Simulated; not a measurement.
# SiO2 (P3_121): B_i (void), q = −1, part 2 of 2

How does the lattice of SiO2 (P3_121) respond to B_i (void) at charge −1, and which states lie at the filling edge? The model is a cell of 72 host atoms with 1 B put in.

Plane-wave PAW DFT, r2SCAN; relaxation and single points of a defect supercell at fixed charge in a uniform background.

So far. Step 2 (Geometry, r2SCAN): Among the atoms that came to bonding distance: O6–B73 1.60 Å (from 2.26).

**3. Single point**

Level of this step: plane-wave PAW DFT, r2SCAN; single point of a charged defect supercell on the structure relaxed with r2SCAN; PAW set soft_1.

Defect states can disperse in a cell of this size, so the energy is taken again at a 2×2×2 shifted mesh, on the relaxed structure. This run also reports how far each state near the gap is spread.

The sampling is now a 2×2×2 shifted mesh.

The input, qm1.point/input.yaml:

```yaml
crystal:
  checkpoint: "../qm1.relax.run"
  host: checkpoint
total_charge: -1
basis:
  ecutwfc: 500
  xc_grid: 2
hamiltonian:
  xc: r2scan
  pseudopotentials: { kind: paw, paw: { folder: soft_1 } }
kpoints:
  mp_grid: { grid: [2, 2, 2], shift: [0.5, 0.5, 0.5] }
scf:
  occupations: { method: fermi_dirac, width: 0.01 }
  max_iter: 80
output:
  forces: true
  eigenvalues: true
  charged_corrections:
    epsilon: [2.49, 2.49, 2.52]
    static_epsilon: [4.64, 4.64, 4.86]
    defect_position: [1.0, 0.173454, 0.083333]
  eigenstates: { localisation: true }
  populations: true
  band_densities: [{ bands: [v1, v1] }, { bands: [c1, c1] }]
  write_density: true
  write_potential: true
  volumetric_format: npy
checkpoint:
  read: "../qm1.relax.run"
  write: "../qm1.point.run"
  compress: false
  write_wavefunctions: false
  write_every: 100000
```

Started as:

```sh
$ dft run input.yaml --threads 4 --pin off --max-ram 15073MiB --backend cpu --events-out ev --progress --plain --runs-dir out
```

Numbers of over 12 decimals in the logs are rounded to 6 here.

What it wrote:

```text
[...]
crystal.checkpoint: the structure is that of <dir>, a `relax` run, at its step 21: its result, under r2scan at a charge of -1 e; 73 atoms read, 0 with a starting moment; crystal.structure_sha256 for this input is
[...]
Crystal: 73 atoms, lattice volume = 908.797 Å³
Basis set: ecut = 500 eV, 23025 PW (Γ), exchange–correlation on 144×144×160 points (8 copies of the dense FFT grid, shifted against one another)
Bands: 267, of which v1, the nominal top of the filled ones, is band 194 counted from 1 (193 counted from 0)
Symmetry: 1 space group operations
[...]
k-points: 4 of 8 (time reversal used)
[...]
SCF iter   4: F=-42865.976211 eV  HF=-42865.976211 eV  |F-HF|=1.37e-8  |Δ(HF+E_count)|=   6.67e-8  Δρ=2.81e-6  dr2=8.10e-8  dr2_τ=3.50e-9  ethr=2.58e-11  ⟨swp⟩=12.8  Hψ=8721  notcnv=0
SCF 1 converged in 4 iterations: F = -42865.976211 eV  dr2 = 8.10e-8
[...]
SCF converged after 4 iterations
Free energy (F): -42865.976211 eV
[...]
Internal energy: -42865.976211 eV  (E = F + TS)
E sigma→0 (E₀):  -42865.976211 eV
Fermi energy:    7.010380 eV
[...]
--- Forces (eV/Å), atoms counted from 1 ---
  atom   1  Si     0.00324140    -0.00105791    -0.00522704
  atom   2  Si    -0.01091148    -0.01138001    -0.00212398
  [... 3 atoms left out ...]
  atom   6  O     -0.00358537     0.00375431    -0.01048146
  atom   7  O     -0.00476853    -0.00493030    -0.00350815
  [... 5 atoms left out ...]
  atom  13  O      0.00001550    -0.00554293     0.00905420
  [... 25 atoms left out ...]
  atom  39  Si    -0.00672545     0.01356764    -0.00117954
  [... 3 atoms left out ...]
  atom  43  O     -0.00868202     0.00116435    -0.00674720
  atom  44  O      0.01341547     0.00879074     0.02623808
  [... 9 atoms left out ...]
  atom  54  O     -0.00124280    -0.00075465     0.00211902
  [... 4 atoms left out ...]
  atom  59  O      0.00550876     0.00266037    -0.00301436
  [... 13 atoms left out ...]
  atom  73  B      0.00934963     0.00131812    -0.00016927
  max |Σ_I F_I| component: 1.92e-3 eV/Å
[...]
F Makov-Payne    = n/a  (the rows are of the electrons' constant alone; dft place-levels tells what screens the charge)
[...]
--- Band table (eV) ---
[...]
[... further k-points left out ...]
--- Löwdin populations: 73 sites ---
  site symbol       q [e]
     0     Si      2.4595
     1     Si      2.2233
  [... 3 atoms left out ...]
     5      O      6.5987
     6      O      6.7811
  [... 5 atoms left out ...]
    12      O      6.7913
  [... 25 atoms left out ...]
    38     Si      2.4585
  [... 3 atoms left out ...]
    42      O      6.7906
    43      O      6.7818
  [... 9 atoms left out ...]
    53      O      6.7757
  [... 4 atoms left out ...]
    58      O      6.7930
  [... 13 atoms left out ...]
    72      B      3.2396
  spilling = 0.013604 (of n_electrons = 388.000000)
--- Band densities, each state counted as filled ---
  window                                       electrons  max residual (eV)  cut levels
  bands: [v1, v1]                               2.000000             1.5e-9           0
  bands: [c1, c1]                               2.000000             1.2e-4           0
```

Run time: 1.9 min. Hardware: 4 threads of Arm Neoverse V2, shared host; peak memory 5.5 GiB; 7.5 min of CPU time.

The column dr2 measures how far the density is from self-consistency, as an energy; F and HF (Harris–Foulkes) agree once it is small.

Under r2SCAN at a 2×2×2 shifted mesh the largest force component on this structure is 0.03 eV/Å.

From eigenstates.tsv, first k-point; energies on the run's zero. The participation number counts the atoms that a state is spread over, of 73; bands count from 0.

```csv
spin,band,energy (eV),occupation,participation,largest share on,share
both,188,2.511,2.00,5.0,O60,0.40
both,189,2.524,2.00,5.3,O18,0.38
both,190,2.720,2.00,3.2,O18,0.54
both,191,2.759,2.00,3.1,O60,0.54
both,192,3.703,2.00,5.6,B73,0.38
both,193,5.411,2.00,4.8,B73,0.41
both,194,8.614,0.00,3.1,B73,0.55
both,195,9.480,0.00,55.8,O6,0.04
both,196,10.188,0.00,38.2,O6,0.06
both,197,10.293,0.00,49.7,O9,0.05
both,198,10.475,0.00,54.7,O31,0.03
```

Under r2SCAN at the first k-point of a 2×2×2 shifted mesh, the highest filled state is spread over 5 of 73 atoms, and the lowest empty one, 3.20 eV above it, is spread over 3 of 73 atoms.

Löwdin populations of the atoms near the centre, and their excess over far atoms of the same element, which can also hold differences between inequivalent host sites (the log counts sites from 0):

```csv
atom,distance from the centre (Å),electrons,excess
B73,0.48,3.240,-
Si39,1.98,2.459,0.249
O6,2.07,6.599,-0.197
Si1,2.08,2.460,0.250
O59,2.28,6.793,-0.003
O7,2.33,6.781,-0.015
O54,2.49,6.776,-0.020
O13,2.61,6.791,-0.004
```

Smooth density of the highest filled band in the ab plane at fractional z = 0.083, through the centre, with atoms of O and B within 0.45 Å of it.

Ten steps, logarithmic in the rise over the least value, from '_' (0.00 Å⁻³) to '@' (0.51 Å⁻³), each cell a mean:
```
__________________________________________..--++--______
__________________________________________..====::______
______________________________________________..________
________________________________________..______________
________________________________________..______________
________________________________________________________
________________________________________________________
________________________________________________________
________________________________________________________
______________________......____________________________
____________________::----..____________________________
__________________..++++--..____________________________
______________--==++##++::..____________________________
______....__..++##++--::..______________________________
__..::----::..==++::____________________________________
__--++****++--__..______________________________________
..**%%%%%%**==..________________________________________
==%%@@@@%%**--____________________________________::--::
++@@@@%%##==....____________________....__::::__::==++**
==**##**----==::__________________::----==++--..==**####
..::--::--++==....______________..--******++..==**####++
______..----..::..____________..::==++----::..==****++--
______..____......______________..::..______..--==--::..
____________..________________________________....______
```
Columns run along a (9.8 Å), rows up along b (9.8 Å). Atoms in or near the plane, at fractional coordinates: O at (0.33, 0.45), O at (0.21, 0.13), O at (0.28, 0.92), O at (0.20, 0.62), O at (0.79, 0.43), O at (0.70, 0.14), O at (0.80, 0.93), O at (0.71, 0.64), B at (0.02, 0.22).

Smooth density of the lowest empty band in the ab plane at fractional z = 0.083, through the centre, with atoms of O and B within 0.45 Å of it.

Values in Å⁻³, 13 rows by 16 columns, each cell a mean:
```
0.00 0.00 0.00 0.00 0.01 0.00 0.00 0.00 0.00 0.00 0.00 0.00 0.00 0.01 0.00 0.00
0.00 0.00 0.00 0.00 0.00 0.00 0.00 0.00 0.00 0.00 0.00 0.00 0.01 0.01 0.00 0.00
0.00 0.00 0.00 0.00 0.00 0.00 0.00 0.00 0.00 0.00 0.00 0.00 0.00 0.00 0.00 0.00
0.00 0.00 0.00 0.00 0.00 0.00 0.00 0.00 0.00 0.00 0.00 0.00 0.00 0.00 0.00 0.00
0.00 0.00 0.00 0.00 0.00 0.00 0.00 0.00 0.00 0.00 0.00 0.00 0.00 0.00 0.00 0.00
0.00 0.00 0.00 0.00 0.00 0.00 0.00 0.00 0.00 0.00 0.00 0.00 0.00 0.00 0.00 0.00
0.00 0.00 0.00 0.00 0.00 0.01 0.00 0.00 0.00 0.00 0.00 0.00 0.00 0.00 0.00 0.00
0.02 0.03 0.02 0.00 0.00 0.01 0.00 0.00 0.00 0.00 0.00 0.00 0.00 0.00 0.00 0.01
0.15 0.10 0.02 0.00 0.00 0.00 0.00 0.00 0.00 0.00 0.00 0.00 0.00 0.00 0.02 0.07
0.46 0.08 0.04 0.01 0.00 0.00 0.00 0.00 0.00 0.00 0.00 0.00 0.00 0.01 0.07 0.30
0.14 0.13 0.03 0.02 0.00 0.00 0.00 0.00 0.00 0.00 0.00 0.03 0.02 0.02 0.10 0.17
0.07 0.03 0.03 0.02 0.02 0.01 0.00 0.00 0.00 0.01 0.02 0.02 0.01 0.02 0.01 0.03
0.01 0.00 0.00 0.01 0.01 0.00 0.00 0.00 0.00 0.00 0.00 0.00 0.00 0.00 0.00 0.01
```
Columns run along a (9.8 Å), rows up along b (9.8 Å). Atoms in or near the plane, at fractional coordinates: O at (0.33, 0.45), O at (0.21, 0.13), O at (0.28, 0.92), O at (0.20, 0.62), O at (0.79, 0.43), O at (0.70, 0.14), O at (0.80, 0.93), O at (0.71, 0.64), B at (0.02, 0.22).

Valence density in the ab plane at fractional z = 0.083, through the centre, with atoms of O and B within 0.45 Å of it. It is the smooth field of the valence electrons, not physical close to the nuclei.

Ten steps, logarithmic in the rise over the least value, from '0' (0.0 e/Å³) to '9' (5.8 e/Å³), each cell a mean:
```
0011235788631000011246886410
0001247998531000011358986310
0001257997410000012368864200
0001246764210000011356542100
0001234442110000001234321100
0000133432110000001234431100
0001245543100000012466531000
0002578753100000025788531000
0024799752110000147997521000
0136898642221100257875321100
0135776434443101245654333210
0123444467764200133344665310
0012234689974100112357886310
0011234799852000012479985200
0112234677521000112478863100
1223334554210000012456532100
2344444332110000012344321111
3565544432110000001344432123
4565455543100000013566532244
5544578753100000135898533455
4334689752100000258997533444
2224788632100001358986434433
1124565433210001246654344321
0013343455431000123334565320
```
Columns run along a (9.8 Å), rows up along b (9.8 Å). Atoms in or near the plane, at fractional coordinates: O at (0.33, 0.45), O at (0.21, 0.13), O at (0.28, 0.92), O at (0.20, 0.62), O at (0.79, 0.43), O at (0.70, 0.14), O at (0.80, 0.93), O at (0.71, 0.64), B at (0.02, 0.22).

**4. Summary of results**

```yaml
charge: −1
total_moment: none, the run has no spin polarisation
energy_gained_in_the_first_finished_relaxation_of_this_state_as_set_up: 7.90 eV, from the start as set up
largest_displacement_from_the_places_given_at_the_start: 0.50 Å
neighbours_of_b73: O 1.60, Si 2.09, Si 2.15, O 2.40, O 2.55, Si 2.61, O 2.66 Å
highest_filled_state_at_the_first_k_point: spread over 5 of 73 atoms
lowest_empty_state_at_the_first_k_point: 3.20 eV above it, spread over 3 of 73 atoms
```

**Reading.** At charge −1 the cell relaxes by 7.90 eV from its start (a figure that depends in part on that start) in its first finished relaxation; after the last one (r2SCAN) atoms stand up to 0.50 Å from the places given at the start; at the first k-point the highest filled state is spread over 5 of 73 atoms and the lowest empty one lies 3.20 eV above it. The energy fell by 7.903 eV from the randomly displaced start; against the sites as typed, Si39 ends farthest off, by 0.50 Å, once the mean shift is taken out. Keep in mind: r2SCAN makes the gap too small and tends to spread out bound carriers.

[Logs are printed without paths, hosts, clocks, repeated set-up lines and the standing remarks that a program may print on its own settings, such as how far it seeks lower states.]

[Hosts, paths, dates, database ids (printed as entryN), source tags and the programs' standing remarks are cut or masked in the printed files.]

[A defect's name tells the site on which it was built; relaxed atoms can leave that site.]

[For some hosts the program warned that the k-mesh of the response run may be too coarse for force constants and the static dielectric constant; such warnings are not shown here.]
